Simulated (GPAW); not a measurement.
## Energy-loss spectra of TiS2 at finite momentum

What would EELS show for TiS2 at finite q? The cell comes from an older database entry, whose edges can differ from later determinations, mostly by under a per cent.

Main program and level: GPAW 26.7.0; DFT, PBE, plane-wave PAW (GPAW data sets), scalar-relativistic, RPA, finite momentum transfer.

The database entry behind the starting cell is an old determination (1949), so it need not match the best structure at ambient conditions.

### 1. The structure

The structure is trigonal, space group P-3m1 (No. 164). The conventional cell has a = 3.412 Å, b = 3.412 Å, c = 5.695 Å, α = 90.00°, β = 90.00°, γ = 120.00°. Nearest to Ti lie 6 S at 2.43 Å. Nearest to S lie 3 Ti at 2.43 Å. Farther neighbours and most contacts between anions are not listed.

As a file:

```cif
data_structure
_symmetry_space_group_name_H-M 'P 1'
_symmetry_Int_Tables_number 1
_cell_length_a 3.4120
_cell_length_b 3.4120
_cell_length_c 5.6950
_cell_angle_alpha 90.000
_cell_angle_beta 90.000
_cell_angle_gamma 120.000
_cell_volume 57.42
loop_
_atom_site_label
_atom_site_type_symbol
_atom_site_fract_x
_atom_site_fract_y
_atom_site_fract_z
_atom_site_occupancy
Ti1 Ti 0.00000 0.00000 0.00000 1
S2 S 0.66667 0.33333 0.75000 1
S3 S 0.33333 0.66667 0.25000 1
```

### 2. Ground state

The self-consistent density comes first; it also tells whether there is a gap, which decides the occupations and the need for a Drude term.

This step: DFT, PBE, plane-wave PAW (GPAW data sets), scalar-relativistic, ground state (GPAW 26.7.0).

The input, gs.py:

```python
from ase import Atoms
from ase.dft.bandgap import bandgap
from gpaw import GPAW, PW, FermiDirac

atoms = Atoms(['Ti', 'S', 'S'],
              cell=[[3.411999999993, 0.000000000000, 0.000000000000],
                    [-1.705999999996, 2.954878677706, 0.000000000000],
                    [0.000000000000, 0.000000000000, 5.695000000000]],
              scaled_positions=[[0.000000000000, 0.000000000000, 0.000000000000],
                                [0.666666666667, 0.333333333333, 0.750000000000],
                                [0.333333333333, 0.666666666667, 0.250000000000]],
              pbc=[True, True, True])
atoms.calc = GPAW(mode=PW(500), xc='PBE', kpts={'size': (8, 8, 4), 'gamma': True},
                  occupations=FermiDirac(0.05), maxiter=150, txt='gs.txt')
print('energy (eV)', atoms.get_potential_energy())
print('Fermi level (eV)', atoms.calc.get_fermi_level())
print('valence electrons', atoms.calc.get_number_of_electrons())
print('gap (eV)', bandgap(atoms.calc, output=None)[0])
print('direct gap (eV)', bandgap(atoms.calc, direct=True, output=None)[0])
atoms.calc.write('gs.gpw')
```

The run is started by

```
OMP_NUM_THREADS=1 python gs.py
```

Numbers of over 12 decimals in the logs are rounded to 6 here.

The log of the run:

```text
__  _  _
 | _ |_)|_||  |
 |__||  | ||/\| - 26.7.0

Versions:
  Python: 3.12.14
  ASE:    3.29.0
  Numpy:  2.5.5
  Scipy:  1.18.1
  Libxc:  7.0.0

Input parameters:
  mode=PW(ecut=500.0),
  kpts=MonkhorstPack(size=(8, 8, 4), gamma=True),
  maxiter=150,
  occupations=Occupations(name='fermi-dirac', width=0.05, fixmagmom=False),
  xc=XC(name='PBE')

Diagonalizing LCAO Hamiltonian
Converting LCAO to pw mode

            S

[...]
| band index |      eig [eV] | occ [0-2] |
|          0 |       -51.788 |     2.000 |
|        ... |               |           |
|          2 |       -27.977 |     2.000 |
|          3 |       -27.977 |     2.000 |
[...]
|         17 |        11.911 |     0.000 |
|         18 |        12.723 |     0.000 |

No gap
No difference between direct/indirect transitions

--- standard output ---
energy (eV) -18.687610
Fermi level (eV) 5.867762
valence electrons 24.0
gap (eV) 0.0
direct gap (eV) 0.0
[key lines of the parts left out:]
Converged in 10 steps
Free energy:     -18.690534
dipole moment: (-5.455215, -9.448710, -18.210698)  # |e|*Ang
```

Elapsed: 19 s, on 1 thread of Arm Neoverse V1, shared host; peak memory 0.16 GiB.

This step gave:

- energy: -18.69 eV
- Fermi energy: 5.868 eV
- electrons: 24

There are states at the Fermi level within the smearing, so the occupations stay smeared.

### 3. Bands for the response

The response needs many more empty bands than the density does.

This step: DFT, PBE, plane-wave PAW (GPAW data sets), scalar-relativistic, bands at fixed density (GPAW 26.7.0).

The input, nscf.py:

```python
from ase.dft.bandgap import bandgap
from gpaw import GPAW, FermiDirac

calc = GPAW('gs.gpw').fixed_density(kpts={'size': (11, 11, 6), 'gamma': True}, nbands=47, convergence={'bands': 41},
                                    occupations=FermiDirac(0.05), txt='nscf.txt')
print('gap (eV)', bandgap(calc, output=None)[0])
print('direct gap (eV)', bandgap(calc, direct=True, output=None)[0])
print('top band over the Fermi level (eV)', min(calc.get_eigenvalues(kpt=k)[40] for k in range(len(calc.get_ibz_k_points()))) - calc.get_fermi_level())
calc.write('full.gpw', mode='all')
```

The run is started by

```
OMP_NUM_THREADS=1 python nscf.py
```

The log of the run:

```text
Diagonalizing LCAO Hamiltonian
Converting LCAO to pw mode
convergence criteria:
- Maximum integral of absolute [eigenst]ate change: 4e-08 eV^2 / valence electron
maximum number of iterations: 150

SCF iterations
|iter     |      energy | eigst |  dens |
|iter:   1||             | +3.42 |       |
|iter:   2||             | +2.06 |       |
|iter:   3||             | +1.10 |       |
[...]
|iter:  11||             | -6.66 |       |
|iter:  12||             | -7.33 |       |
|iter:  13||             | -7.85c|       |
SCF steps: 13
  __  _  _
 | _ |_)|_||  |
 |__||  | ||/\| - 26.7.0

Versions:
  Python: 3.12.14
  ASE:    3.29.0
  Numpy:  2.5.5
  Scipy:  1.18.1
  Libxc:  7.0.0

Input parameters:
  mode=PW(ecut=500.0),
  convergence={'bands': 41},
  gpts=array([18, 18, 30]),
  kpts=MonkhorstPack(size=(11, 11, 6), gamma=True),
  maxiter=150,
  nbands=47,
  occupations=Occupations(name='fermi-dirac', width=0.05, fixmagmom=False),
  parallel={},
  xc=XC(name='PBE')

--- standard output ---
gap (eV) 0.0
direct gap (eV) 0.0
top band over the Fermi level (eV) 26.171076
```

Elapsed: 2.1 min, on 1 thread; peak memory 0.27 GiB.

### 4. Loss at finite momentum

At finite momentum transfer the loss function −Im 1/ε shows plasmons and single-particle transitions.

This step: DFT, PBE, plane-wave PAW (GPAW data sets), scalar-relativistic, RPA, finite momentum transfer (GPAW 26.7.0).

The input, eels.py:

```python
import numpy as np
from gpaw.response.df import DielectricFunction

df = DielectricFunction('full.gpw', frequencies={'type': 'nonlinear', 'domega0': 0.03, 'omega2': 8},
                        ecut=60,
                        eta=0.1,
                        nbands=41,
                        txt='df.txt')
for i, q_c in enumerate([[0.0909090909, 0.0000000000, 0.0000000000], [0.2727272727, 0.0000000000, 0.0000000000], [0.5454545455, 0.0000000000, 0.0000000000]]):
    df.get_eels_spectrum(xc='RPA', q_c=np.array(q_c), filename=f'eels_{i}.csv')
```

The run is started by

```
OMP_NUM_THREADS=1 python eels.py
```

The log of the run:

```text
Using integrator: PointIntegrator
NonLinearFrequencyDescriptor(from 0.000 to 88.070 eV, 529 points)
Nonperiodic BCs:  [False False False]
Using integrator: PointIntegrator
NonLinearFrequencyDescriptor(from 0.000 to 88.070 eV, 529 points)
Nonperiodic BCs:  [False False False]
Using integrator: PointIntegrator

Calculating chi0 body with:
    Ground state adapter containing:
    Number of spins: 1
    Number of kpoints: 726
    Number of irreducible kpoints: 84
    Number of completely occupied states: 9
    Number of partially occupied states: 14

    Linear response parametrization:
    q_c: [0.0909090909, 0.0, 0.0]
    Number of frequency points: 529
    Planewave cutoff: 60.0
    Number of bands: 41
    Number of planewaves: 57
    Broadening (eta): 0.1

Integrating chi0 body.

Symmetries of q_c:
    Direct symmetries (Uq -> q): 2
    Indirect symmetries (TUq -> q): 0
In total 2 allowed symmetries.

396 groups of equivalent kpoints. 45.454545% reduction.

Integral kind: spectral function
```

Run time: 2 min. Hardware: 1 thread; peak memory 0.33 GiB.

Numbers from this step:

| Property | Result |
| --- | --- |
| centre of weight of the strongest loss peak in the window | 22.28 eV |

The momentum lies along (0.87, 0.50, 0.00); shown as far as the bands summed reach, 26 eV; sum at mesh points, not converged in k. Table of loss function −Im 1/ε(q,E) by energy loss; read off at these points:

```
energy loss (eV)  q = 0.19 Å⁻¹  q = 0.58 Å⁻¹  q = 1.16 Å⁻¹
            0.00             0             0             0
            0.50        0.0229       0.00536       0.00211
            1.00        0.0217       0.00995       0.00580
            1.50        0.0266        0.0162       0.00860
            2.00        0.0440        0.0310        0.0148
            2.50         0.137        0.0405        0.0225
            3.00        0.0910        0.0637        0.0379
            3.50        0.0937        0.0790        0.0654
            4.00        0.0960        0.0980        0.0743
            4.50        0.0888         0.101        0.0845
            5.00         0.122         0.129        0.0951
            5.50         0.162         0.156         0.127
            6.00         0.160         0.154         0.145
            6.50         0.236         0.233         0.193
            7.00         0.406         0.300         0.214
            7.27         0.591         0.307         0.171
            7.50         0.551         0.335         0.159
            8.00         0.413         0.595         0.260
            8.50         0.255         0.333         0.316
            9.00         0.228         0.221         0.211
            9.50         0.241         0.223         0.214
           10.00         0.248         0.218         0.194
           10.50         0.324         0.241         0.210
           11.00         0.324         0.257         0.209
           11.50         0.386         0.284         0.224
           12.00         0.432         0.334         0.231
           12.50         0.478         0.369         0.252
           13.00         0.520         0.411         0.298
           13.50         0.543         0.410         0.305
           14.00         0.534         0.496         0.346
           14.50         0.532         0.510         0.377
           15.00         0.645         0.562         0.397
           15.50         0.790         0.669         0.444
           16.00         0.967         0.881         0.514
           16.50          1.06         0.995         0.629
           17.00          1.10         0.876         0.635
           17.50          1.14          1.03         0.624
           18.00          1.11         0.999         0.581
           18.50          1.12          1.04         0.518
           19.00          1.23          1.05         0.593
           19.50          1.62          1.16         0.608
           20.00          1.63          1.16         0.633
           20.50          1.77          1.37         0.820
           21.00          1.94          1.43         0.911
           21.50          2.12          1.70         0.991
           22.00          2.41          2.04          1.05
           22.50          2.66          2.18          1.07
           22.72          2.77          2.30          1.14
           23.00          2.58          2.32          1.27
           23.50          2.26          2.15          1.19
           24.00          1.82          2.05          1.23
           24.50          1.55          1.76          1.32
           25.00          1.16          1.50          1.41
           25.50         0.941          1.25          1.48
           25.61         0.912          1.21          1.51
           26.00         0.791          1.06          1.41
```

The most distinct maxima of the loss function −Im 1/ε(q,E) (q = 0.19 Å⁻¹) lie at 7.3 and 22.7 eV, the highest at 22.7 eV.

### 5. What came out

| Quantity | Value |
| --- | --- |
| centre of weight of the strongest loss peak in the window (loss at finite momentum, q = 0.19 per Å) | 22.3 eV |

What this shows: At q = 0.19 Å⁻¹ the loss function has distinct maxima near 7.3 eV and 22.7 eV. Heights and fine structure depend on the k-mesh and the broadening typed. The window ends at 26 eV, and stronger loss can lie above it. 

[Machine, clock and banner lines and Python warnings are left out of the logs.]

[Logs are printed without paths, hosts, clocks, repeated set-up lines and the standing remarks that a program may print on its own settings, such as how far it seeks lower states.]

[Hosts, paths, dates, database ids (printed as entryN), source tags and the programs' standing remarks are cut or masked in the printed files.]
